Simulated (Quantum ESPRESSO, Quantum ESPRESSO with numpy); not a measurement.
# TiO2 (Rutile): deformation potentials from strained cells

Aim: how do the band edges of TiO2 (Rutile) move and split under small strains?

Calculated with Quantum ESPRESSO 7.5; DFT PBEsol, scalar-relativistic, plane waves, PseudoDojo norm-conserving pseudopotentials.

Experimental background.

For TiO2, rutile (literature value, 1.6 K), “Shallow Valence Band of Rutile GeO2 and P-type Doping” (2020, arxiv:2011.08928) quotes earlier work: band gap (direct gap, E perpendicular to c) 3.03 eV [Literature value quoted in a comparison table; low-temperature optical edge, probably …].

Report form: the programs' logs are mostly left out.

## 1. The starting structure

Symmetry: P4_2/mnm, No. 136, tetragonal system. Conventional cell: a = 4.592 Å, b = 4.592 Å, c = 2.957 Å, α = 90.00°, β = 90.00°, γ = 90.00°. Nearest to Ti lie 6 O at 1.95 to 1.98 Å. O has 3 Ti at 1.95 to 1.98 Å nearest. Farther neighbours and most contacts between anions are not listed.

## 2. Ground state

The self-consistent density of the unstrained cell, on which its band runs build.

The input, scf.in:

```
 &control
    calculation='scf',
    prefix='x',
    outdir='./tmp',
    pseudo_dir='./pseudo',
    tprnfor=.true.,
    tstress=.true.,
 /
 &system
    ibrav=0,
    nat=6,
    ntyp=2,
    ecutwfc=84.0,
    occupations='fixed',
    nbnd=26,
 /
 &electrons
    conv_thr=1.0d-12,
    mixing_beta=0.7,
    electron_maxstep=100,
 /
ATOMIC_SPECIES
 Ti     47.8670  Ti.upf
 O      15.9990  O.upf
CELL_PARAMETERS angstrom
     4.592200000    0.000000000    0.000000000
     0.000000000    4.592200000    0.000000000
     0.000000000    0.000000000    2.957400000
ATOMIC_POSITIONS crystal
 Ti     0.000000000   0.000000000   0.000000000
 Ti     0.500000000   0.500000000   0.500000000
 O      0.304960000   0.304960000   0.000000000
 O      0.195040000   0.804960000   0.500000000
 O      0.695040000   0.695040000   0.000000000
 O      0.804960000   0.195040000   0.500000000
K_POINTS automatic
 6 6 10 0 0 0
```

Command:

```
OMP_NUM_THREADS=1 mpirun -n 4 pw.x -nk 4 -in scf.in > scf.out
```

It took 97 s on 4 MPI ranks of Arm Neoverse V2, shared host; peak memory 0.12 GiB.

Numbers from this step:

* free energy: -5031.5153 eV
* energy per atom: -838.5859 eV
* volume per atom: 10.39 Å³
* pressure: -2.269 GPa
* gap on the ground-state mesh: 1.882 eV

At this level the gap is 1.88 eV on the k-mesh of the self-consistent run, which can miss the band edges.

## 3. Curvature at the band edges

Central differences along 13 directions give the curvature at each extremum. Two step lengths are used, which the caption names.

The input, bands.in:

```
 &control
  verbosity = 'high'
    calculation='bands',
    prefix='x',
    outdir='./tmp',
    pseudo_dir='./pseudo',
 /
 &system
  nbnd = 36
    ibrav=0,
    nat=6,
    ntyp=2,
    ecutwfc=84.0,
    occupations='fixed',
 /
 &electrons
  diago_full_acc = .true.
  diago_thr_init = 1.0d-9
    conv_thr=1.0d-12,
    mixing_beta=0.7,
    electron_maxstep=100,
 /
ATOMIC_SPECIES
 Ti     47.8670  Ti.upf
 O      15.9990  O.upf
CELL_PARAMETERS angstrom
     4.592200000    0.000000000    0.000000000
     0.000000000    4.592200000    0.000000000
     0.000000000    0.000000000    2.957400000
ATOMIC_POSITIONS crystal
 Ti     0.000000000   0.000000000   0.000000000
 Ti     0.500000000   0.500000000   0.500000000
 O      0.304960000   0.304960000   0.000000000
 O      0.195040000   0.804960000   0.500000000
 O      0.695040000   0.695040000   0.000000000
 O      0.804960000   0.195040000   0.500000000
K_POINTS crystal
 212
   0.000000000  0.000000000  0.000000000 1
   0.005846971  0.000000000  0.000000000 1
   0.000000000  0.005846971  0.000000000 1
   0.000000000  0.000000000  0.003765479 1
   0.004134433  0.004134433  0.000000000 1
   0.004134433 -0.004134433  0.000000000 1
   0.004134433  0.000000000  0.002662595 1
   0.004134433  0.000000000 -0.002662595 1
      [... 204 more points cut here ...]
```

Command:

```
OMP_NUM_THREADS=1 mpirun -n 4 pw.x -nk 4 -in bands.in > bands.out
```

It took 77 s on 4 MPI ranks; peak memory 0.08 GiB; 5.1 min of CPU time.

This step gave:

```
gap                             : 1.882 eV
least direct gap at the extrema : 1.882 eV
```

Principal masses from central differences at 0.008 and 0.03 1/Å; none where several bands meet, where no mass tensor could be fitted or where the gap at the point is too small for a parabola; 0.04 and 0.08 1/Å away from Γ, extrapolated to zero step, since the plane-wave count jumps with k. Band extrema:

| band | point | k1 | k2 | k3 | valleys in the zone | degeneracy | E - E_VBM (eV) | direct gap there (eV) | m1 (m_e) | m2 (m_e) | m3 (m_e) | DOS mass of one valley (m_e) | conductivity mass (m_e) | non-parabolicity (1/eV) |
| --- | --- | --- | --- | --- | --- | --- | --- | --- | --- | --- | --- | --- | --- | --- |
| conduction | Γ | 0 | 0 | 0 | 1 | 1 | 1.882 | 1.882 | 0.554 | 1.14 | 1.14 | 0.899 | 0.844 | - |
| conduction | R | 0 | -0.5 | -0.5 | 2 | 2 | 1.911 | 2.958 | - | - | - | - | - | - |
| conduction | M | -0.5 | -0.5 | 0 | 1 | 2 | 1.923 | 2.997 | - | - | - | - | - | - |
| valence | Γ | 0 | 0 | 0 | 1 | 1 | 0 | 1.882 | 2.45 | 2.45 | 4.16 | 2.92 | 2.84 | - |

The refined gap is 1.882 eV, within a few meV of the value on the ground-state mesh.

## 4. Ground state of the strained cell: uniform, +1 %

Uniform scaling of the cell gives the volume potentials and the stiffness against it.

The cell differs from the one that the last finished run ended in (a 4.592 → 4.638 Å, b 4.592 → 4.638 Å, c 2.957 → 2.987 Å).

The input, relax.in:

```
 &control
    calculation='relax',
    prefix='x',
    outdir='./tmp',
    pseudo_dir='./pseudo',
    tprnfor=.true.,
    tstress=.true.,
    forc_conv_thr=1.5d-04,
    etot_conv_thr=1.0d-06,
    nstep=40,
 /
 &system
    ibrav=0,
    nat=6,
    ntyp=2,
    ecutwfc=84.0,
    occupations='fixed',
    nbnd=26,
 /
 &electrons
    conv_thr=1.0d-10,
    mixing_beta=0.7,
    electron_maxstep=100,
 /
 &ions
 /
ATOMIC_SPECIES
 Ti     47.8670  Ti.upf
 O      15.9990  O.upf
CELL_PARAMETERS angstrom
     4.638122000    0.000000000    0.000000000
     0.000000000    4.638122000    0.000000000
     0.000000000    0.000000000    2.986974000
ATOMIC_POSITIONS crystal
 Ti     0.000000000   0.000000000   0.000000000
 Ti     0.500000000   0.500000000   0.500000000
 O      0.304960000   0.304960000   0.000000000
 O      0.195040000   0.804960000   0.500000000
 O      0.695040000   0.695040000   0.000000000
 O      0.804960000   0.195040000   0.500000000
K_POINTS automatic
 6 6 8 0 0 0
```

Command:

```
OMP_NUM_THREADS=1 mpirun -n 4 pw.x -nk 4 -in relax.in > relax.out
```

Wall time 3.3 min (4 MPI ranks); peak memory 0.17 GiB; 13 min of CPU time.

The steps of the relaxation:

| step | energy less that of the first step (eV) | largest force (eV/Å) |
| --- | --- | --- |
| 1 | 0.0000 | 0.1258 |
| 2 | -0.0011 | 0.0801 |
| 3 | -0.0017 | 0.0294 |
| 4 | -0.0018 | 0.0003 |
| 5 | -0.0018 | 0.0002 |

The relaxation ends 0.3 meV an atom lower, with a largest force of 1.6e-4 eV/Å.

## 5. Strained cell: uniform, +1 %

The levels at the band extrema in this cell.

The input, bands.in:

```
 &control
  verbosity = 'high'
    calculation='bands',
    prefix='x',
    outdir='./tmp',
    pseudo_dir='./pseudo',
 /
 &system
  nbnd = 33
    ibrav=0,
    nat=6,
    ntyp=2,
    ecutwfc=84.0,
    occupations='fixed',
 /
 &electrons
  diago_full_acc = .true.
  diago_thr_init = 1.0d-9
    conv_thr=1.0d-10,
    mixing_beta=0.7,
    electron_maxstep=100,
 /
 ATOMIC_SPECIES
 Ti     47.8670  Ti.upf
 O      15.9990  O.upf
CELL_PARAMETERS angstrom
     4.638122000    0.000000000    0.000000000
     0.000000000    4.638122000    0.000000000
     0.000000000    0.000000000    2.986974000
ATOMIC_POSITIONS crystal
 Ti     0.000000000   0.000000000   0.000000000
 Ti     0.500000000   0.500000000   0.500000000
 O      0.306039737   0.306039737   0.000000000
 O      0.193960263   0.806039737   0.500000000
 O      0.693960263   0.693960263   0.000000000
 O      0.806039737   0.193960263   0.500000000
K_POINTS crystal
 5
   0.000000000  0.000000000  0.000000000 1
   0.000000000  0.500000000  0.500000000 1
   0.500000000  0.000000000  0.500000000 1
   0.500000000  0.500000000  0.000000000 1
   0.000000000  0.000000000  0.000000000 1
```

Command:

```
OMP_NUM_THREADS=1 mpirun -n 4 pw.x -nk 4 -in bands.in > bands.out
```

Wall time 4.1 s (4 MPI ranks); peak memory 0.17 GiB; 16 s of CPU time.

From the highest filled level of the list; bands 1 to 24 are filled. Levels at the listed points:

| k1 | k2 | k3 | band 22 (eV) | band 23 (eV) | band 24 (eV) | band 25 (eV) | band 26 (eV) | band 27 (eV) |
| --- | --- | --- | --- | --- | --- | --- | --- | --- |
| 0 | 0 | 0 | -0.4288 | -0.4288 | 0 | 1.85 | 2.147 | 2.381 |
| 0 | 0.5 | 0.5 | -2.007 | -0.99 | -0.99 | 1.869 | 1.869 | 3.101 |
| 0.5 | 0 | 0.5 | -2.007 | -0.99 | -0.99 | 1.869 | 1.869 | 3.101 |
| 0.5 | 0.5 | 0 | -1.296 | -1.028 | -1.028 | 1.893 | 1.893 | 2.47 |
| 0 | 0 | 0 | -0.4288 | -0.4288 | 0 | 1.85 | 2.147 | 2.381 |

## 6. Ground state of the strained cell: uniform, -1 %

The opposite sign, so that central differences cancel the even orders.

The cell differs from the one that the last finished run ended in (a 4.638 → 4.546 Å, b 4.638 → 4.546 Å, c 2.987 → 2.928 Å).

Changes to relax.in since step 4:

```diff
@@ -30,5 +30,5 @@
 CELL_PARAMETERS angstrom
-     4.638122000    0.000000000    0.000000000
-     0.000000000    4.638122000    0.000000000
-     0.000000000    0.000000000    2.986974000
+     4.546278000    0.000000000    0.000000000
+     0.000000000    4.546278000    0.000000000
+     0.000000000    0.000000000    2.927826000
 ATOMIC_POSITIONS crystal
```

Command:

```
OMP_NUM_THREADS=1 mpirun -n 4 pw.x -nk 4 -in relax.in > relax.out
```

Elapsed: 3 min, on 4 MPI ranks; peak memory 0.17 GiB.

Step by step:

| step | energy less that of the first step (eV) | largest force (eV/Å) |
| --- | --- | --- |
| 1 | 0.0000 | 0.1702 |
| 2 | -0.0018 | 0.0913 |
| 3 | -0.0026 | 0.0055 |
| 4 | -0.0026 | 0.0000 |

Final coordinates:

```xyz
6
Lattice="4.5463 0.0000 0.0000 0.0000 4.5463 0.0000 0.0000 0.0000 2.9278" Properties=species:S:1:pos:R:3 pbc="T T T"
Ti    0.0000    0.0000    0.0000
Ti    2.2731    2.2731    1.4639
O     1.3811    1.3811    0.0000
O     0.8921    3.6542    1.4639
O     3.1652    3.1652    0.0000
O     3.6542    0.8921    1.4639
```

The relaxation ends 0.4 meV an atom lower, with a largest force of 3.2e-5 eV/Å.

## 7. Strained cell: uniform, -1 %

Changes to bands.in since step 5:

```diff
@@ -26,5 +26,5 @@
 CELL_PARAMETERS angstrom
-     4.638122000    0.000000000    0.000000000
-     0.000000000    4.638122000    0.000000000
-     0.000000000    0.000000000    2.986974000
+     4.546278000    0.000000000    0.000000000
+     0.000000000    4.546278000    0.000000000
+     0.000000000    0.000000000    2.927826000
 ATOMIC_POSITIONS crystal
@@ -32,6 +32,6 @@
  Ti     0.500000000   0.500000000   0.500000000
- O      0.306039737   0.306039737   0.000000000
- O      0.193960263   0.806039737   0.500000000
- O      0.693960263   0.693960263   0.000000000
- O      0.806039737   0.193960263   0.500000000
+ O      0.303777723   0.303777723   0.000000000
+ O      0.196222277   0.803777723   0.500000000
+ O      0.696222277   0.696222277   0.000000000
+ O      0.803777723   0.196222277   0.500000000
 K_POINTS crystal
```

Command:

```
OMP_NUM_THREADS=1 mpirun -n 4 pw.x -nk 4 -in bands.in > bands.out
```

Elapsed: 3.9 s, on 4 MPI ranks; peak memory 0.17 GiB.

From the highest filled level of the list; bands 1 to 24 are filled. Levels at the listed points:

| k1 | k2 | k3 | band 22 (eV) | band 23 (eV) | band 24 (eV) | band 25 (eV) | band 26 (eV) | band 27 (eV) |
| --- | --- | --- | --- | --- | --- | --- | --- | --- |
| 0 | 0 | 0 | -0.4837 | -0.4837 | 0 | 1.909 | 2.189 | 2.481 |
| 0 | 0.5 | 0.5 | -2.134 | -1.106 | -1.106 | 1.951 | 1.951 | 3.36 |
| 0.5 | 0 | 0.5 | -2.134 | -1.106 | -1.106 | 1.951 | 1.951 | 3.36 |
| 0.5 | 0.5 | 0 | -1.35 | -1.122 | -1.122 | 1.947 | 1.947 | 2.626 |
| 0 | 0 | 0 | -0.4837 | -0.4837 | 0 | 1.909 | 2.189 | 2.481 |

## 8. Ground state of the strained cell: along z, +1 %

A stretch along z gives the potentials and stresses for that axis.

The cell differs from the one that the last finished run ended in (a 4.546 → 4.592 Å, b 4.546 → 4.592 Å, c 2.928 → 2.987 Å).

Changes to relax.in since step 6:

```diff
@@ -30,5 +30,5 @@
 CELL_PARAMETERS angstrom
-     4.546278000    0.000000000    0.000000000
-     0.000000000    4.546278000    0.000000000
-     0.000000000    0.000000000    2.927826000
+     4.592200000    0.000000000    0.000000000
+     0.000000000    4.592200000    0.000000000
+     0.000000000    0.000000000    2.986974000
 ATOMIC_POSITIONS crystal
```

Command:

```
OMP_NUM_THREADS=1 mpirun -n 4 pw.x -nk 4 -in relax.in > relax.out
```

Wall time 3.2 min (4 MPI ranks); peak memory 0.17 GiB; 13 min of CPU time.

No atom moved by 0.005 Å in the relaxation.

## 9. Strained cell: along z, +1 %

Changes to bands.in since step 7:

```diff
@@ -26,5 +26,5 @@
 CELL_PARAMETERS angstrom
-     4.546278000    0.000000000    0.000000000
-     0.000000000    4.546278000    0.000000000
-     0.000000000    0.000000000    2.927826000
+     4.592200000    0.000000000    0.000000000
+     0.000000000    4.592200000    0.000000000
+     0.000000000    0.000000000    2.986974000
 ATOMIC_POSITIONS crystal
@@ -32,6 +32,6 @@
  Ti     0.500000000   0.500000000   0.500000000
- O      0.303777723   0.303777723   0.000000000
- O      0.196222277   0.803777723   0.500000000
- O      0.696222277   0.696222277   0.000000000
- O      0.803777723   0.196222277   0.500000000
+ O      0.305211523   0.305211523   0.000000000
+ O      0.194788477   0.805211523   0.500000000
+ O      0.694788477   0.694788477   0.000000000
+ O      0.805211523   0.194788477   0.500000000
 K_POINTS crystal
```

Command:

```
OMP_NUM_THREADS=1 mpirun -n 4 pw.x -nk 4 -in bands.in > bands.out
```

The job ended after 4 s (4 MPI ranks; peak memory 0.17 GiB).

From the highest filled level of the list; bands 1 to 24 are filled. Levels at the listed points:

| k1 | k2 | k3 | band 22 (eV) | band 23 (eV) | band 24 (eV) | band 25 (eV) | band 26 (eV) | band 27 (eV) |
| --- | --- | --- | --- | --- | --- | --- | --- | --- |
| 0 | 0 | 0 | -0.4548 | -0.4548 | 0 | 1.849 | 2.152 | 2.354 |
| 0 | 0.5 | 0.5 | -2.056 | -1.044 | -1.044 | 1.871 | 1.871 | 3.087 |
| 0.5 | 0 | 0.5 | -2.056 | -1.044 | -1.044 | 1.871 | 1.871 | 3.087 |
| 0.5 | 0.5 | 0 | -1.375 | -1.067 | -1.067 | 1.897 | 1.897 | 2.467 |
| 0 | 0 | 0 | -0.4548 | -0.4548 | 0 | 1.849 | 2.152 | 2.354 |

## 10. Ground state of the strained cell: along z, -1 %

The same strain reversed: the difference of the two runs gives the linear term.

The cell differs from the one that the last finished run ended in (c 2.987 → 2.928 Å).

Changes to relax.in since step 8:

```diff
@@ -32,3 +32,3 @@
      0.000000000    4.592200000    0.000000000
-     0.000000000    0.000000000    2.986974000
+     0.000000000    0.000000000    2.927826000
 ATOMIC_POSITIONS crystal
```

Command:

```
OMP_NUM_THREADS=1 mpirun -n 4 pw.x -nk 4 -in relax.in > relax.out
```

Elapsed: 2.9 min, on 4 MPI ranks; peak memory 0.17 GiB; 12 min of CPU time.

Hardly anything moved in the relaxation; the energy changed by under 0.2 meV an atom.

## 11. Strained cell: along z, -1 %

Changes to bands.in since step 9:

```diff
@@ -28,3 +28,3 @@
      0.000000000    4.592200000    0.000000000
-     0.000000000    0.000000000    2.986974000
+     0.000000000    0.000000000    2.927826000
 ATOMIC_POSITIONS crystal
@@ -32,6 +32,6 @@
  Ti     0.500000000   0.500000000   0.500000000
- O      0.305211523   0.305211523   0.000000000
- O      0.194788477   0.805211523   0.500000000
- O      0.694788477   0.694788477   0.000000000
- O      0.805211523   0.194788477   0.500000000
+ O      0.304407202   0.304407202   0.000000000
+ O      0.195592798   0.804407202   0.500000000
+ O      0.695592798   0.695592798   0.000000000
+ O      0.804407202   0.195592798   0.500000000
 K_POINTS crystal
```

Command:

```
OMP_NUM_THREADS=1 mpirun -n 4 pw.x -nk 4 -in bands.in > bands.out
```

Wall time 4 s (4 MPI ranks); peak memory 0.17 GiB; 16 s of CPU time.

From the highest filled level of the list; bands 1 to 24 are filled. Levels at the listed points:

| k1 | k2 | k3 | band 22 (eV) | band 23 (eV) | band 24 (eV) | band 25 (eV) | band 26 (eV) | band 27 (eV) |
| --- | --- | --- | --- | --- | --- | --- | --- | --- |
| 0 | 0 | 0 | -0.4607 | -0.4607 | 0 | 1.901 | 2.171 | 2.504 |
| 0 | 0.5 | 0.5 | -2.082 | -1.052 | -1.052 | 1.946 | 1.946 | 3.372 |
| 0.5 | 0 | 0.5 | -2.082 | -1.052 | -1.052 | 1.946 | 1.946 | 3.372 |
| 0.5 | 0.5 | 0 | -1.27 | -1.093 | -1.093 | 1.933 | 1.933 | 2.626 |
| 0 | 0 | 0 | -0.4607 | -0.4607 | 0 | 1.901 | 2.171 | 2.504 |

## 12. Deformation potentials

Levels of different cells share no zero. Differences between bands need none; single edges are taken against the potential at the nuclei and a deep semicore band.

This step: DFT PBEsol, scalar-relativistic, plane waves, PseudoDojo norm-conserving pseudopotentials (Quantum ESPRESSO with numpy post-processing).

This step gave:

- modulus for uniform scaling (Voigt): 225.2 GPa
- conduction volume potential: 1.856 eV, from the deepest semicore band
- valence volume potential: 2.827 eV, from the deepest semicore band
- bulk modulus: 215.8 GPa
- volume deformation potential of the gap: -0.97 eV, dE_gap/dlnV
- pressure coefficient of the gap: 2.8 meV/GPa

Central differences at +-0.01; hydro per unit volume strain; mean over a degenerate set; potential at the nuclei: smooth potential under a Gaussian of 0.2 Å, mean over atoms; neither reference gives absolute potentials. Deformation, by row:

| strain | band | point | kx (Å⁻¹) | ky (Å⁻¹) | kz (Å⁻¹) | dE/d(strain), from the electrostatic potential at the nuclei (eV) | the same from the deepest semicore band (eV) | lowest branch less the mean (eV) | highest branch less the mean (eV) |
| --- | --- | --- | --- | --- | --- | --- | --- | --- | --- |
| hydro | conduction | Γ | 0 | 0 | 0 | -0.088 | 1.856 | - | - |
| hydro | conduction | R | 0 | -0.684 | -1.062 | -0.497 | 1.448 | 0 | 0 |
| hydro | conduction | M | -0.684 | -0.684 | 0 | -0.014 | 1.931 | 0 | 0 |
| hydro | valence | Γ | 0 | 0 | 0 | 0.882 | 2.827 | - | - |
| zz | conduction | Γ | 0 | 0 | 0 | 1.144 | 4.214 | - | - |
| zz | conduction | R | 0 | -0.684 | -1.062 | 0.028 | 3.098 | 0 | 0 |
| zz | conduction | M | -0.684 | -0.684 | 0 | 1.971 | 5.041 | 0 | 0 |
| zz | valence | Γ | 0 | 0 | 0 | 3.747 | 6.817 | - | - |

One per cent more volume, by uniform scaling, moves the gap of 1.88 eV by -10 meV.

## 13. Ground state of the strained cell: along x, +1 %

A run of this session that gave no result, listed at the end.

This step: DFT PBEsol, scalar-relativistic, plane waves, PseudoDojo norm-conserving pseudopotentials (Quantum ESPRESSO 7.5).

The cell differs from the one that the last finished run ended in (a 4.592 → 4.638 Å, c 2.928 → 2.957 Å).

Changes to relax.in since step 10:

```diff
@@ -30,5 +30,5 @@
 CELL_PARAMETERS angstrom
-     4.592200000    0.000000000    0.000000000
+     4.638122000    0.000000000    0.000000000
      0.000000000    4.592200000    0.000000000
-     0.000000000    0.000000000    2.927826000
+     0.000000000    0.000000000    2.957400000
 ATOMIC_POSITIONS crystal
```

Command:

```
OMP_NUM_THREADS=1 mpirun -n 4 pw.x -nk 4 -in relax.in > relax.out
```

The job ended after 5.7 min (4 MPI ranks; peak memory 0.17 GiB).

The run was cut off at the time limit before the relaxation met all its tests.

## 14. Summary of results

- modulus for uniform scaling (Voigt): 225.2 GPa
- conduction volume potential: 1.856 eV, from the deepest semicore band
- valence volume potential: 2.827 eV, from the deepest semicore band
- bulk modulus: 215.8 GPa
- volume deformation potential of the gap: -0.97 eV, dE_gap/dlnV
- pressure coefficient of the gap: 2.8 meV/GPa

In words: The gap changes by -0.97 eV per unit of uniform volume strain, and by 3 meV per GPa of hydrostatic pressure. Uniform shrinking of the cell opens the gap. Differences between bands need no reference. Shifts of a single edge depend on the reference, and neither one used here is absolute. Below cubic symmetry pressure strains the axes unequally, so the pressure coefficient is built from the potentials along the axes and differs from −a/B.

Calculation against experiment:

| quantity | measured | PBEsol PseudoDojo norm-conserving, Quantum ESPRESSO |
| --- | --- | --- |
| band gap (direct gap) (eV) | 3.03 | 1.88 (-1.15 eV) |

Measured values from arxiv:2011.08928 (2020).

How well it matches: The band gap is off by -1.15 eV: a clear miss. Local and semilocal functionals usually give gaps below the measured ones. An optical gap can lie under the band gap by the exciton's binding. Zero-point and thermal motion shift the measured gap. No cell relaxation is part of this session.

[Launcher and loader lines and one remark on files are left out of these logs.]

[Logs are printed without paths, hosts, clocks, repeated set-up lines and the standing remarks that a program may print on its own settings, such as how far it seeks lower states.]

[Hosts, paths, dates, database ids (printed as entryN), source tags and the programs' standing remarks are cut or masked in the printed files.]
